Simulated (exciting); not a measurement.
Consider Li2O, space group Fm-3m.

```xyz
3
Lattice="0.0000 2.3050 2.3050 2.3050 0.0000 2.3050 2.3050 2.3050 0.0000" Properties=species:S:1:pos:R:3 pbc="T T T"
O     0.0000    0.0000    0.0000
Li    3.4575    3.4575    3.4575
Li    1.1525    1.1525    1.1525
```

Absorber: atom 1, with 8 Li at 2.00 Å (cubic, site symmetry m-3m). Method: exciting, all-electron LAPW+lo, PBE, exchange and screened direct term (singlet BSE), 6×6×6 shifted k points, 12 conduction bands, |G+q| up to 3 bohr⁻¹, full RPA screening with nempty = 31, Lorentzian half width 0.45 eV.

What does the O K spectrum look like, and is there a bound core exciton?

Bound core exciton? Yes on this mesh: the first bright state (over 5 % of the brightest) lies at -0.74 eV from the Kohn–Sham onset; weaker or dark states reach down to -1.64 eV. Maxima (height): -0.7 eV (1.00), 4.4 eV (0.81), 15.7 eV (0.19) and 19.5 eV (0.28).

Energy from the Kohn–Sham onset, core level to the lowest empty state found on the meshes used; Im ε in relative units:

| E (eV) | Im ε |
| --- | --- |
| -4.5 | 0.02 |
| -4.0 | 0.03 |
| -3.5 | 0.03 |
| -3.0 | 0.05 |
| -2.5 | 0.07 |
| -2.0 | 0.12 |
| -1.5 | 0.26 |
| -1.0 | 0.70 |
| -0.5 | 0.90 |
| 0.0 | 0.52 |
| 0.5 | 0.37 |
| 1.0 | 0.28 |
| 1.5 | 0.22 |
| 2.0 | 0.18 |
| 2.5 | 0.16 |
| 3.0 | 0.17 |
| 3.5 | 0.25 |
| 4.0 | 0.59 |
| 4.5 | 0.79 |
| 5.0 | 0.61 |
| 5.5 | 0.52 |
| 6.0 | 0.43 |
| 6.5 | 0.29 |
| 7.0 | 0.19 |
| 7.5 | 0.13 |
| 8.0 | 0.08 |
| 8.5 | 0.06 |
| 9.0 | 0.05 |
| 9.5 | 0.05 |
| 10.0 | 0.06 |
| 10.5 | 0.07 |
| 11.0 | 0.09 |
| 11.5 | 0.10 |
| 12.0 | 0.10 |
| 12.5 | 0.09 |
| 13.0 | 0.08 |
| 13.5 | 0.07 |
| 14.0 | 0.07 |
| 14.5 | 0.09 |
| 15.0 | 0.13 |
| 15.5 | 0.18 |
| 16.0 | 0.18 |
| 16.5 | 0.14 |
| 17.0 | 0.12 |
| 17.5 | 0.12 |
| 18.0 | 0.14 |
| 18.5 | 0.16 |
| 19.0 | 0.21 |
| 19.5 | 0.28 |

With 216 k points the binding energies are rough. The kernel cutoff is low for a compact core orbital, so the effect of exchange is a lower bound. The zero comes from the shifted mesh, which comes near the band minimum without meeting it. The structure is a published determination, not relaxed.

Measured cost of this study's runs, whether or not they are used above (exciting, PBE, LAPW, Li2O, 3 atoms), all on 2 MPI ranks of Arm Neoverse V1, shared host:

| run | k-mesh | empty bands | runs | wall time |
| --- | --- | --- | --- | --- |
| SCF | 5×5×5 | – | 2 | 16 s each |
| core-level BSE | 6×6×6 | 12 | 1 | 25 min |

Each time is that of one step. Some steps read the files of earlier runs, which need not all be listed here.

[Banner, clock and machine lines of the logs are left out without a mark of their own.]

[Logs are printed without paths, hosts, clocks, repeated set-up lines and the standing remarks that a program may print on its own settings, such as how far it seeks lower states.]

[Hosts, paths, dates, database ids (printed as entryN), source tags and the programs' standing remarks are cut or masked in the printed files.]
